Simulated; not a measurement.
# A Hubbard U under G0W0: KCdCO3F (P-6m2)

How do the start's gap and the G0W0 gap of KCdCO3F (P-6m2) follow the U on Cd d?

Calculated with an electronic-structure code; G0W0 on a series of starts, plane waves, PAW.

This is a report of a sequence of runs, with most program output left out.

## Step 1: The structure

The structure is hexagonal, space group P-6m2 (No. 187). The conventional cell has a = 5.132 Å, b = 5.132 Å, c = 4.432 Å, α = 90.00°, β = 90.00°, γ = 120.00°. K has 6 O at 2.78 Å and 3 F at 2.96 Å nearest. Cd has 2 F at 2.22 Å and 6 O at 2.57 Å nearest. Nearest to C lie 3 O at 1.29 Å. Nearest to O lie 1 C at 1.29 Å and 2 Cd at 2.57 Å and 2 K at 2.78 Å. Nearest to F lie 2 Cd at 2.22 Å and 3 K at 2.96 Å. Farther neighbours and most contacts between anions are not listed.

Geometry: measured cell, ions relaxed with PBE. The runs that relaxed it are not among those shown.

## Step 2: Start PBE

Now the one-shot GW correction: screening in the RPA, then the self-energy of the levels asked for. This step takes PAW set soft_1 files.

This step: G0W0 on PBE, plane waves, PAW; PAW set soft_1.

input.yaml reads:

```yaml
crystal:
  lattice:
    - [5.1324, 0.0, 0.0]
    - [-2.5662, 4.4447887824, 0.0]
    - [0.0, 0.0, 4.4324]
  atoms:
    - { symbol: K, position: [0.0, 0.0, 0.0] }
    - { symbol: Cd, position: [0.6666666667, 0.3333333333, 0.5] }
    - { symbol: C, position: [0.3333333333, 0.6666666667, 0.5] }
    - { symbol: O, position: [0.1878970915, 0.3757941831, 0.5] }
    - { symbol: O, position: [0.1878970915, 0.8121029085, 0.5] }
    - { symbol: O, position: [0.6242058169, 0.8121029085, 0.5] }
    - { symbol: F, position: [0.6666666667, 0.3333333333, 0.0] }
kpoints:
  mp_grid: { grid: [6, 6, 6] }
hamiltonian:
  xc: pbe
  pseudopotentials: { kind: paw, paw: { folder: soft_1 } }
scf:
  occupations: { method: fixed }
gw:
  n_empty_bands: 421
  ecut_chi: 150.0
  qp_bands: [v2, c2]
  qp_kpoints: band_edges
  screening: { model: contour_deformation }
```

The run is started by

```console
$ dft run input.yaml --threads 2 --pin off --max-ram 92160MiB --backend cuda --events-out ev --progress --plain --runs-dir out --devices 1 --max-vram 13GiB
```

Wall time 2 min (1 × NVIDIA H100 80GB HBM3 (shared by 6 runs) with 2 threads of AMD EPYC 7R13 (Zen 3), shared host); peak memory 2.7 GiB; 3.3 min of CPU time.

This step gave:

| Property | Result |
| --- | --- |
| bands summed | 450 |
| RPA ε∞ on this mesh (eigenvalues) | 2.337, 2.878, 2.878 |
| plane waves in the screening matrix | 405 |
| q-points in the mesh | 216 |
| G0W0 gap on the mesh | 3.865 eV |
| k of the valence top | 0, 0, -0.5 |
| k of the conduction bottom | 0, 0, 0 |
| starting gap on the mesh | 1.834 eV |
| Z at the valence top | 0.7525 |
| Z at the conduction bottom | 0.8435 |
| least direct G0W0 gap on the computed points | 3.871 eV |

The gap on the mesh goes from 1.83 eV to 3.87 eV, a correction of +2.03 eV. Between the two edge states, bare exchange in place of the xc potential would open the gap by 10.33 eV, and correlation takes back 8.30 eV.

## Step 3: Start PBE+U(Cd-d,3)

A Hubbard term shifts the chosen shell in the start, and with it the screening and the orbitals.

This step: G0W0 on PBE+U, plane waves, PAW; PAW set soft_1.

Changes to input.yaml since step 2:

```diff
@@ -17,2 +17,5 @@
   xc: pbe
+  hubbard:
+    projectors: ortho-atomic
+    sites: [{ species: Cd, l: d, u_eff: 3.0 }]
   pseudopotentials: { kind: paw, paw: { folder: soft_1 } }
```

Wall time 1.7 min (1 × NVIDIA H100 80GB HBM3 (shared by 6 runs) with 2 threads); peak memory 2.8 GiB; 2.7 min of CPU time.

This step gave:

```yaml
bands_summed: 450
rpa_eps_infinity_on_this_mesh_eigenvalues: 2.316, 2.860, 2.860
plane_waves_in_the_screening_matrix: 405
q_points_in_the_mesh: 216
g0w0_gap_on_the_mesh: 3.899 eV
k_of_the_valence_top: 0, 0, -0.5
k_of_the_conduction_bottom: 0, 0, 0
starting_gap_on_the_mesh: 1.836 eV
z_at_the_valence_top: 0.7538
z_at_the_conduction_bottom: 0.8453
least_direct_g0w0_gap_on_the_computed_points: 3.905 eV
```

Against the run with 6×6×6 mesh, 421 empty bands, screening to 150 eV, PAW set soft_1 files on PBE, the gap moves by +0.03 eV.

## Step 4: Start PBE+U(Cd-d,6)

Changes to input.yaml since step 3:

```diff
@@ -19,3 +19,3 @@
     projectors: ortho-atomic
-    sites: [{ species: Cd, l: d, u_eff: 3.0 }]
+    sites: [{ species: Cd, l: d, u_eff: 6.0 }]
   pseudopotentials: { kind: paw, paw: { folder: soft_1 } }
```

It took 2.3 min on 1 × NVIDIA H100 80GB HBM3 (shared by 6 runs) with 2 threads; peak memory 2.7 GiB; 3.8 min of CPU time.

Numbers from this step:

- bands summed: 450
- RPA ε∞ on this mesh (eigenvalues): 2.300, 2.845, 2.845
- plane waves in the screening matrix: 405
- G0W0 gap on the mesh: 3.926 eV
- k of the valence top: 0, 0, -0.5
- k of the conduction bottom: 0, 0, 0
- starting gap on the mesh: 1.838 eV
- least direct G0W0 gap on the computed points: 3.932 eV

Against the run with 6×6×6 mesh, 421 empty bands, screening to 150 eV, PAW set soft_1 files on PBE+U(Cd-d,3), the gap moves by +0.03 eV.

## Step 5: Start PBE+U(Cd-d,8)

Changes to input.yaml since step 4:

```diff
@@ -19,3 +19,3 @@
     projectors: ortho-atomic
-    sites: [{ species: Cd, l: d, u_eff: 6.0 }]
+    sites: [{ species: Cd, l: d, u_eff: 8.0 }]
   pseudopotentials: { kind: paw, paw: { folder: soft_1 } }
```

The job ended after 2.3 min (1 × NVIDIA H100 80GB HBM3 (shared by 6 runs) with 2 threads; peak memory 2.7 GiB).

This step gave:

* bands summed: 450
* RPA ε∞ on this mesh (eigenvalues): 2.291, 2.837, 2.837
* plane waves in the screening matrix: 405
* G0W0 gap on the mesh: 3.942 eV
* k of the valence top: 0, 0, -0.5
* k of the conduction bottom: 0, 0, 0
* starting gap on the mesh: 1.839 eV
* least direct G0W0 gap on the computed points: 3.948 eV

Against the run with 6×6×6 mesh, 421 empty bands, screening to 150 eV, PAW set soft_1 files on PBE+U(Cd-d,6), the gap moves by +0.016 eV.

## Step 6: The series

All with 6×6×6 mesh, 421 empty bands, screening to 150 eV, PAW set soft_1 files. Times are wall times on 1 × NVIDIA H100 80GB HBM3 (shared by 6 runs) with 2 threads of AMD EPYC 7R13 (Zen 3), shared host, good to a factor of about two.

| U on Cd d (eV) | starting gap (eV) | G0W0 gap (eV) | shift (eV) | mean RPA ε∞ | time |
| --- | --- | --- | --- | --- | --- |
| 0 | 1.83 | 3.87 | +2.03 | 2.70 | 2 min |
| 3 | 1.84 | 3.90 | +2.06 | 2.68 | 1.7 min |
| 6 | 1.84 | 3.93 | +2.09 | 2.66 | 2.3 min |
| 8 | 1.84 | 3.94 | +2.10 | 2.66 | 2.3 min |

## Step 7: Results

| Item | Value |
| --- | --- |
| PBE | start 1.83 eV, G0W0 3.87 eV |
| PBE+U(Cd-d,3) | start 1.84 eV, G0W0 3.90 eV |
| PBE+U(Cd-d,6) | start 1.84 eV, G0W0 3.93 eV |
| PBE+U(Cd-d,8) | start 1.84 eV, G0W0 3.94 eV |
| known limits | not at the basis limit; d shell near the gap, gap tends to lie low; no spin-orbit coupling |

What this shows: From 0 to 8 eV the starting gap changes by +0.01 eV and the G0W0 gap by +0.08 eV, while the mean ε∞ goes from 2.70 to 2.66. The correction stays positive over the whole series, so no start here reproduces itself. Bands and cutoff are finite, so the gap is not at the basis limit. The miss can reach some tenths of an eV and take either sign; the mesh is an error of its own. A d shell, filled or nearly so, lies near the gap. One-shot GW converges very slowly in bands there, not always from below, and on a semilocal start the gap tends to come out low; starts rich in exact exchange can overshoot instead. The many-body steps are scalar-relativistic: spin-orbit coupling is not in them.

[Paths, hosts, dates, memory and timing lines, banners, echoed tables and standing remarks are left out of the program output.]

[Logs are printed without paths, hosts, clocks, repeated set-up lines and the standing remarks that a program may print on its own settings, such as how far it seeks lower states.]

[Runs of the session that timed out or met a known fault of the program may be left out.]

[Cells called generated may have been cut or substituted from an entry of the Crystallography Open Database or the Materials Project.]

[Hosts, paths, dates, database ids (printed as entryN), source tags and the programs' standing remarks are cut or masked in the printed files.]
